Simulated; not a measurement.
# CeTe2: which magnetic order is lowest, part 3 of 3

Wanted: the moments of CeTe2 and the energy of each order that was tried.

Plane-wave spin-polarised DFT; first run at PBE with U = 6 eV on Ce f; each input names its own settings.

So far, largest site moment (μB): step 2 (order 1, typed as ferro ++) 1.000; step 4 (order 3, typed as antiferro q=(0,0,1/2) +−+−) 1.00; step 5 (order 4, typed as antiferro q=(0,0,1/2) +−−+) 1.00; step 6 (order 5, typed as antiferro q=(0,1/2,0) +−+−) 1.00; step 7 (start 6: antiferro q=(1/2,1/2,0) +−+−) 1.00.

The database entry behind the starting cell differs from later determinations by our own check (an axis about 1.1 % long against later determinations), so it need not match the best structure at ambient conditions.

In doubt: a part-filled 4f shell, where there is one, can sit in one of many states (steps 8, 9), so energies may not be the lowest and differences between runs may mislead; couplings from runs with rigid moments are approximate, which bears on exchange couplings and what follows from them; derivatives with an open 4f shell can jump between states (in some of the runs), which bears on exchange couplings and what follows from them.

**8. Start 7: antiferro q=(0,1/2,0) +−+−**

Level of this step: PBE with U = 6 eV on Ce f; plane-wave spin-polarised DFT, collinear, default PAW files, self-consistent single point.

The same order again, its shells started from the orbital state of the lowest run.

input.yaml

```yaml
crystal:
  lattice:
    - [4.52, 0.0, 0.0]
    - [0.0, 9.04, 0.0]
    - [0.0, 0.0, 9.12]
  atoms:
    - { symbol: Ce, position: [0.5, 0.0, 0.26], spin: 1.0 }
    - { symbol: Ce, position: [0.5, 0.5, 0.26], spin: -1.0 }
    - { symbol: Ce, position: [0.0, 0.25, 0.74], spin: 1.0 }
    - { symbol: Ce, position: [0.0, 0.75, 0.74], spin: -1.0 }
    - { symbol: Te, position: [0.0, 0.0, 0.0] }
    - { symbol: Te, position: [0.0, 0.5, 0.0] }
    - { symbol: Te, position: [0.5, 0.25, 0.0] }
    - { symbol: Te, position: [0.5, 0.75, 0.0] }
    - { symbol: Te, position: [0.5, 0.0, 0.625] }
    - { symbol: Te, position: [0.5, 0.5, 0.625] }
    - { symbol: Te, position: [0.0, 0.25, 0.375] }
    - { symbol: Te, position: [0.0, 0.75, 0.375] }
magnetization:
  spin_polarized: true
kpoints:
  mp_grid: { grid: [6, 3, 4] }
hamiltonian:
  xc: pbe
  hubbard:
    occupation_matrices:
      a0_more:
        matrix:
          - [0.0076, 0.0, 0.0, 0.0, -0.0001, 0.0, 0.0]
          - [0.0, 0.312, -0.3053, 0.0, 0.0, -0.2394, -0.2416]
          - [0.0, -0.3053, 0.312, 0.0, 0.0, 0.2415, 0.2395]
          - [0.0, 0.0, 0.0, 0.0082, 0.0, 0.0, 0.0]
          - [-0.0001, 0.0, 0.0, 0.0, 0.0053, 0.0, 0.0]
          - [0.0, -0.2394, 0.2415, 0.0, 0.0, 0.197, 0.1919]
          - [0.0, -0.2416, 0.2395, 0.0, 0.0, 0.1919, 0.1972]
      a0_less:
        matrix:
          - [0.007, 0.0, 0.0, 0.0, -0.0001, 0.0, 0.0]
          - [0.0, 0.0058, 0.0002, 0.0, 0.0, 0.0022, 0.0002]
          - [0.0, 0.0002, 0.0058, 0.0, 0.0, -0.0002, -0.0022]
          - [0.0, 0.0, 0.0, 0.0075, 0.0, 0.0, 0.0]
          - [-0.0001, 0.0, 0.0, 0.0, 0.0047, 0.0, 0.0]
          - [0.0, 0.0022, -0.0002, 0.0, 0.0, 0.0047, 0.0]
          - [0.0, 0.0002, -0.0022, 0.0, 0.0, 0.0, 0.0047]
      a1_more:
        matrix:
          - [0.0076, 0.0, 0.0, 0.0, 0.0001, 0.0, 0.0]
          - [0.0, 0.312, 0.3053, 0.0, 0.0, -0.2394, 0.2416]
          - [0.0, 0.3053, 0.312, 0.0, 0.0, -0.2415, 0.2395]
          - [0.0, 0.0, 0.0, 0.0082, 0.0, 0.0, 0.0]
          - [0.0001, 0.0, 0.0, 0.0, 0.0053, 0.0, 0.0]
          - [0.0, -0.2394, -0.2415, 0.0, 0.0, 0.197, -0.1919]
          - [0.0, 0.2416, 0.2395, 0.0, 0.0, -0.1919, 0.1972]
      a1_less:
        matrix:
          - [0.007, 0.0, 0.0, 0.0, 0.0001, 0.0, 0.0]
          - [0.0, 0.0058, -0.0002, 0.0, 0.0, 0.0022, -0.0001]
          - [0.0, -0.0002, 0.0058, 0.0, 0.0, 0.0001, -0.0022]
          - [0.0, 0.0, 0.0, 0.0075, 0.0, 0.0, 0.0]
          - [0.0001, 0.0, 0.0, 0.0, 0.0047, 0.0, 0.0]
          - [0.0, 0.0022, 0.0001, 0.0, 0.0, 0.0047, 0.0]
          - [0.0, -0.0001, -0.0022, 0.0, 0.0, 0.0, 0.0047]
    sites:
      - { site: 0, l: f, u_eff: 6.0, starting_ns: [{ spin: up, occupation_matrix: a0_more }, { spin: down, occupation_matrix: a0_less }] }
      - { site: 1, l: f, u_eff: 6.0, starting_ns: [{ spin: up, occupation_matrix: a0_less }, { spin: down, occupation_matrix: a0_more }] }
      - { site: 2, l: f, u_eff: 6.0, starting_ns: [{ spin: up, occupation_matrix: a1_more }, { spin: down, occupation_matrix: a1_less }] }
      - { site: 3, l: f, u_eff: 6.0, starting_ns: [{ spin: up, occupation_matrix: a1_less }, { spin: down, occupation_matrix: a1_more }] }
scf:
  occupations: { method: fermi_dirac, width: 0.02 }
  lower_state_search: "off"
checkpoint:
  write: ground.run
  compress: false
  write_wavefunctions: false
  write_every: 100000
```

Command:

```bash
dft run input.yaml --threads 4 --pin off --max-ram 8192MiB --backend cpu --events-out ev --progress --plain --runs-dir out
```

Numbers of over 12 decimals in the logs are rounded to 6 here.

The log of the run:

```text
[...]
Crystal: 12 atoms, lattice volume = 372.650 Å³
Basis set: ecut = 420 eV, 7291 PW (Γ)
Bands: 108, of which v1, the nominal top of the filled ones, is band 88 counted from 1 (87 counted from 0)
Symmetry: 1 space group operations
k-points: 38 of 72 (time reversal used)
[...]
Starting moments: Σ|m| = 4 μB on 4 of 12 sites
[...]
k-point 1 ↑: bands = [... 84 lower, 10.2449, 10.5398, 10.7079, 10.7079, 11.6598, 12.0774, 12.0776, 12.3917, ... 32 higher]
  k-point 2 ↑: bands = [... 84 lower, 10.5822, 10.5825, 10.7717, 10.7719, 11.8568, 12.1206, 12.1207, 13.0190, ... 32 higher]
  k-point 37 ↓: bands = [... 84 lower, 9.7848, 9.7848, 10.9173, 10.9173, 12.5620, 12.5620, 13.2921, 13.2921, ... 32 higher]
Occupation matrices written to <dir>
[key lines of the parts left out:]
SCF converged after 15 iterations (13 of them on 108 bands)
Magnetization: 0.0000 μB (88.0000 up, 88.0000 down)
Free energy (F): -82154.312325 eV
Fermi energy:    11.370438 eV
```

Wall time 1.8 min (4 threads of Arm Neoverse V2, shared host); peak memory 3 GiB.

The run ends antiferromagnetic, with moments up to 1.00 μB, 0.0883 meV an atom below the first run in free energy.

It ends on the same state as the earlier run of this order.

**9. Start 8: antiferro +−**

The same order again, its shells started from the orbital state of the lowest run.

Edit input.yaml of step 8 so:

```diff
@@ -3,3 +3,3 @@
     - [4.52, 0.0, 0.0]
-    - [0.0, 9.04, 0.0]
+    - [0.0, 4.52, 0.0]
     - [0.0, 0.0, 9.12]
@@ -7,13 +7,7 @@
     - { symbol: Ce, position: [0.5, 0.0, 0.26], spin: 1.0 }
-    - { symbol: Ce, position: [0.5, 0.5, 0.26], spin: -1.0 }
-    - { symbol: Ce, position: [0.0, 0.25, 0.74], spin: 1.0 }
-    - { symbol: Ce, position: [0.0, 0.75, 0.74], spin: -1.0 }
+    - { symbol: Ce, position: [0.0, 0.5, 0.74], spin: -1.0 }
     - { symbol: Te, position: [0.0, 0.0, 0.0] }
-    - { symbol: Te, position: [0.0, 0.5, 0.0] }
-    - { symbol: Te, position: [0.5, 0.25, 0.0] }
-    - { symbol: Te, position: [0.5, 0.75, 0.0] }
+    - { symbol: Te, position: [0.5, 0.5, 0.0] }
     - { symbol: Te, position: [0.5, 0.0, 0.625] }
-    - { symbol: Te, position: [0.5, 0.5, 0.625] }
-    - { symbol: Te, position: [0.0, 0.25, 0.375] }
-    - { symbol: Te, position: [0.0, 0.75, 0.375] }
+    - { symbol: Te, position: [0.0, 0.5, 0.375] }
 magnetization:
@@ -21,3 +15,3 @@
 kpoints:
-  mp_grid: { grid: [6, 3, 4] }
+  mp_grid: { grid: [6, 6, 4] }
 hamiltonian:
@@ -64,5 +58,3 @@
       - { site: 0, l: f, u_eff: 6.0, starting_ns: [{ spin: up, occupation_matrix: a0_more }, { spin: down, occupation_matrix: a0_less }] }
-      - { site: 1, l: f, u_eff: 6.0, starting_ns: [{ spin: up, occupation_matrix: a0_less }, { spin: down, occupation_matrix: a0_more }] }
-      - { site: 2, l: f, u_eff: 6.0, starting_ns: [{ spin: up, occupation_matrix: a1_more }, { spin: down, occupation_matrix: a1_less }] }
-      - { site: 3, l: f, u_eff: 6.0, starting_ns: [{ spin: up, occupation_matrix: a1_less }, { spin: down, occupation_matrix: a1_more }] }
+      - { site: 1, l: f, u_eff: 6.0, starting_ns: [{ spin: up, occupation_matrix: a1_less }, { spin: down, occupation_matrix: a1_more }] }
 scf:
```

The log of the run:

```text
[...]
Crystal: 6 atoms, lattice volume = 186.325 Å³
Basis set: ecut = 420 eV, 3679 PW (Γ)
Bands: 54, of which v1, the nominal top of the filled ones, is band 44 counted from 1 (43 counted from 0)
Symmetry: 2 space group operations
k-points: 60 of 144 (time reversal used)
[...]
Starting moments: Σ|m| = 2 μB on 2 of 6 sites
[...]
k-point 1 ↑: bands = [... 40 lower, 10.5397, 10.7052, 10.7105, 11.6622, 12.0768, 12.0802, 12.3904, 13.1511, ... 15 higher]
  k-point 2 ↑: bands = [... 40 lower, 9.8402, 10.7712, 10.7717, 11.8594, 12.1146, 12.1290, 13.0097, 13.1167, ... 15 higher]
  k-point 59 ↓: bands = [... 40 lower, 9.4282, 9.8127, 9.8192, 13.2396, 13.2974, 13.3501, 13.3521, 13.9601, ... 15 higher]
Occupation matrices written to <dir>
[key lines of the parts left out:]
SCF converged after 14 iterations (12 of them on 54 bands)
Magnetization: 0.0000 μB (44.0000 up, 44.0000 down)
Free energy (F): -41077.155901 eV
Fermi energy:    11.371656 eV
```

The job ended after 69 s (4 threads; peak memory 1.4 GiB).

The run ends antiferromagnetic, with moments up to 1.00 μB.

It ends on the same state as the earlier run of this order.

**10. Order 9, typed as antiferro q=(0,0,1/2) +−+−**

An open shell under U can end in several orbital states, so this order is run again from the occupation matrices of the lowest run so far.

Edit input.yaml of step 9 so:

```diff
@@ -4,10 +4,16 @@
     - [0.0, 4.52, 0.0]
-    - [0.0, 0.0, 9.12]
+    - [0.0, 0.0, 18.24]
   atoms:
-    - { symbol: Ce, position: [0.5, 0.0, 0.26], spin: 1.0 }
-    - { symbol: Ce, position: [0.0, 0.5, 0.74], spin: -1.0 }
+    - { symbol: Ce, position: [0.5, 0.0, 0.13], spin: 1.0 }
+    - { symbol: Ce, position: [0.5, 0.0, 0.63], spin: -1.0 }
+    - { symbol: Ce, position: [0.0, 0.5, 0.37], spin: 1.0 }
+    - { symbol: Ce, position: [0.0, 0.5, 0.87], spin: -1.0 }
     - { symbol: Te, position: [0.0, 0.0, 0.0] }
+    - { symbol: Te, position: [0.0, 0.0, 0.5] }
     - { symbol: Te, position: [0.5, 0.5, 0.0] }
-    - { symbol: Te, position: [0.5, 0.0, 0.625] }
-    - { symbol: Te, position: [0.0, 0.5, 0.375] }
+    - { symbol: Te, position: [0.5, 0.5, 0.5] }
+    - { symbol: Te, position: [0.5, 0.0, 0.3125] }
+    - { symbol: Te, position: [0.5, 0.0, 0.8125] }
+    - { symbol: Te, position: [0.0, 0.5, 0.1875] }
+    - { symbol: Te, position: [0.0, 0.5, 0.6875] }
 magnetization:
@@ -15,3 +21,3 @@
 kpoints:
-  mp_grid: { grid: [6, 6, 4] }
+  mp_grid: { grid: [6, 6, 2] }
 hamiltonian:
@@ -58,3 +64,5 @@
       - { site: 0, l: f, u_eff: 6.0, starting_ns: [{ spin: up, occupation_matrix: a0_more }, { spin: down, occupation_matrix: a0_less }] }
-      - { site: 1, l: f, u_eff: 6.0, starting_ns: [{ spin: up, occupation_matrix: a1_less }, { spin: down, occupation_matrix: a1_more }] }
+      - { site: 1, l: f, u_eff: 6.0, starting_ns: [{ spin: up, occupation_matrix: a0_less }, { spin: down, occupation_matrix: a0_more }] }
+      - { site: 2, l: f, u_eff: 6.0, starting_ns: [{ spin: up, occupation_matrix: a1_more }, { spin: down, occupation_matrix: a1_less }] }
+      - { site: 3, l: f, u_eff: 6.0, starting_ns: [{ spin: up, occupation_matrix: a1_less }, { spin: down, occupation_matrix: a1_more }] }
 scf:
```

The log of the run:

```text
[...]
preconditioner: auto → Resta (q_TF=auto, 2.408 Å⁻¹)  ε∞=5.2  [insulator: Δε(μ)=0.107 eV  Ē_g=7.469 eV  σ=0.020 eV  W_gap=0.87  n_scr=92 (ndim 8)  ℏωp=15.4 eV  f_vac=0.001  D(μ)=1.30/eV (n_scr^D=4)  ε∞_Penn≈5.2]
spin=Collinear: Resta preconditioning applied to the charge; magnetization (m = ρ↑ − ρ↓) channel mixes plain (no charge-response kernel on spin).
[key lines of the parts left out:]
SCF converged after 13 iterations
Magnetization: -0.0000 μB (88.0000 up, 88.0000 down)
Free energy (F): -82154.311764 eV
Fermi energy:    11.371571 eV
```

Run time: 3.6 min. Hardware: 4 threads; peak memory 3.4 GiB.

The run was cut off at the time limit after its SCF loop had closed; no result of it is taken.

**11. Order 10, typed as antiferro q=(0,0,1/2) +−−+**

The same order again, its shells started from the orbital state of the lowest run.

Edit input.yaml of step 10 so:

```diff
@@ -8,4 +8,4 @@
     - { symbol: Ce, position: [0.5, 0.0, 0.63], spin: -1.0 }
-    - { symbol: Ce, position: [0.0, 0.5, 0.37], spin: 1.0 }
-    - { symbol: Ce, position: [0.0, 0.5, 0.87], spin: -1.0 }
+    - { symbol: Ce, position: [0.0, 0.5, 0.37], spin: -1.0 }
+    - { symbol: Ce, position: [0.0, 0.5, 0.87], spin: 1.0 }
     - { symbol: Te, position: [0.0, 0.0, 0.0] }
@@ -65,4 +65,4 @@
       - { site: 1, l: f, u_eff: 6.0, starting_ns: [{ spin: up, occupation_matrix: a0_less }, { spin: down, occupation_matrix: a0_more }] }
-      - { site: 2, l: f, u_eff: 6.0, starting_ns: [{ spin: up, occupation_matrix: a1_more }, { spin: down, occupation_matrix: a1_less }] }
-      - { site: 3, l: f, u_eff: 6.0, starting_ns: [{ spin: up, occupation_matrix: a1_less }, { spin: down, occupation_matrix: a1_more }] }
+      - { site: 2, l: f, u_eff: 6.0, starting_ns: [{ spin: up, occupation_matrix: a1_less }, { spin: down, occupation_matrix: a1_more }] }
+      - { site: 3, l: f, u_eff: 6.0, starting_ns: [{ spin: up, occupation_matrix: a1_more }, { spin: down, occupation_matrix: a1_less }] }
 scf:
```

The log of the run:

```text
[...]
preconditioner: auto → Resta (q_TF=auto, 2.408 Å⁻¹)  ε∞=5.2  [insulator: Δε(μ)=0.110 eV  Ē_g=7.469 eV  σ=0.020 eV  W_gap=0.88  n_scr=92 (ndim 8)  ℏωp=15.4 eV  f_vac=0.001  D(μ)=1.25/eV (n_scr^D=4)  ε∞_Penn≈5.2]
spin=Collinear: Resta preconditioning applied to the charge; magnetization (m = ρ↑ − ρ↓) channel mixes plain (no charge-response kernel on spin).
[key lines of the parts left out:]
SCF converged after 13 iterations
Magnetization: -0.0000 μB (88.0000 up, 88.0000 down)
Free energy (F): -82154.311567 eV
Fermi energy:    11.370596 eV
```

Wall time 3.6 min (4 threads); peak memory 3.4 GiB.

The run was cut off at the time limit after its SCF loop had closed; no result of it is taken.

**12. Energies of the orders**

Lowest of the starts tried; no proof of the ground state. Ranking, by row:

```csv
typed order,final state,order kept,energy over the lowest (meV an atom),energy (meV a magnetic atom),largest moment (μB),net moment (μB a cell),atoms
"antiferro q=(1/2,1/2,0) +-+-",antiferromagnetic,yes,0,0,1.004,0,12
"antiferro q=(0,1/2,0) +-+-",antiferromagnetic,yes,0.004,0.012,1.004,0,12
antiferro +-,antiferromagnetic,yes,0.048,0.143,1.002,0,6
"antiferro q=(0,0,1/2) +-+-",antiferromagnetic,yes,0.051,0.152,1.002,0,12
"antiferro q=(0,0,1/2) +--+",antiferromagnetic,yes,0.067,0.201,1.001,0,12
ferro ++,ferromagnetic,yes,0.092,0.277,1,2.002,6
```

**13. Do the couplings give these energies?**

Couplings from a run on the lowest state (rigid moments), for some of the shells:

| pair | distance (Å) | mean J (meV) | range within the shell (meV) |
| --- | --- | --- | --- |
| Ce–Ce | 4.52 | -0.0331 | 0 |
| Ce–Ce | 5.42 | -0.00634 | 0 |
| Ce–Ce | 5.72 | -0.00672 | 0 |
| Ce–Ce | 6.39 | -0.00847 | 0 |
| Ce–Ce | 8.38 | -3.2e-4 | 0 |
| Ce–Ce | 8.58 | -0.00392 | 0 |
| Ce–Ce | 9.04 | -5.2e-4 | 0 |
| Ce–Ce | 9.12 | -3.0e-4 | 0 |

With E = −Σ J e·e over ordered pairs, summed pair by pair out to 10.70 Å, the orders cost (meV a magnetic atom):

```csv
typed order,self-consistent,from the couplings
"antiferro q=(1/2,1/2,0) +-+-",0.0,0.0
"antiferro q=(0,1/2,0) +-+-",0.0,0.1
antiferro +-,0.1,0.2
"antiferro q=(0,0,1/2) +-+-",0.2,0.3
"antiferro q=(0,0,1/2) +--+",0.2,0.3
ferro ++,0.3,0.4
```

**14. Outcome**

| Item | Value |
| --- | --- |
| lowest state found | antiferromagnetic (typed antiferro q=(1/2,1/2,0) +−+−) |
| largest site moment in that state | 1.00 μB |
| net moment a cell in that state | 0 μB |
| next state | antiferromagnetic, 0.0121 meV a magnetic atom higher |

Of the runs that finished, the antiferromagnetic state from the start «antiferro q=(1/2,1/2,0) +−+−» lies lowest, with moments up to 1.00 μB, 0.012 meV a magnetic atom below the next, another antiferromagnetic state. The two lowest states lie so close that the mesh, the functional or spin–orbit coupling could swap them. The moments on Ce change by no more than 1 % between the orders, so they keep their size. The couplings rank the orders as the self-consistent runs do; the largest miss is 0.105 meV, on an order at 0.152 meV.

What this leaves open: Only the starts of this study were tried, which is no proof of the ground state: further patterns and wavevectors are not in the ranking. The cell is a database entry; whether it is the phase that this substance takes at low temperature was not checked, so the results belong to this structure alone. The program's own search for lower states was off in the run that this rests on. Compounds of Ce, Sm and Yb can be of mixed valence; a U then imposes a local moment that the real crystal need not have. Open f shells have many stationary orbital fillings and no spin–orbit coupling acts here, so the state need not be the lowest and spin-only moments miss the orbital part.

[Logs and program files are shortened in this print: banners, set-up blocks, solver, clock and traceback lines can be left out without a mark of their own.]

[Logs are printed without paths, hosts, clocks, repeated set-up lines and the standing remarks that a program may print on its own settings, such as how far it seeks lower states.]

[Hosts, paths, dates, database ids (printed as entryN), source tags and the programs' standing remarks are cut or masked in the printed files.]

[Where a cell is said to come from a database of computed structures, the database is the Materials Project.]
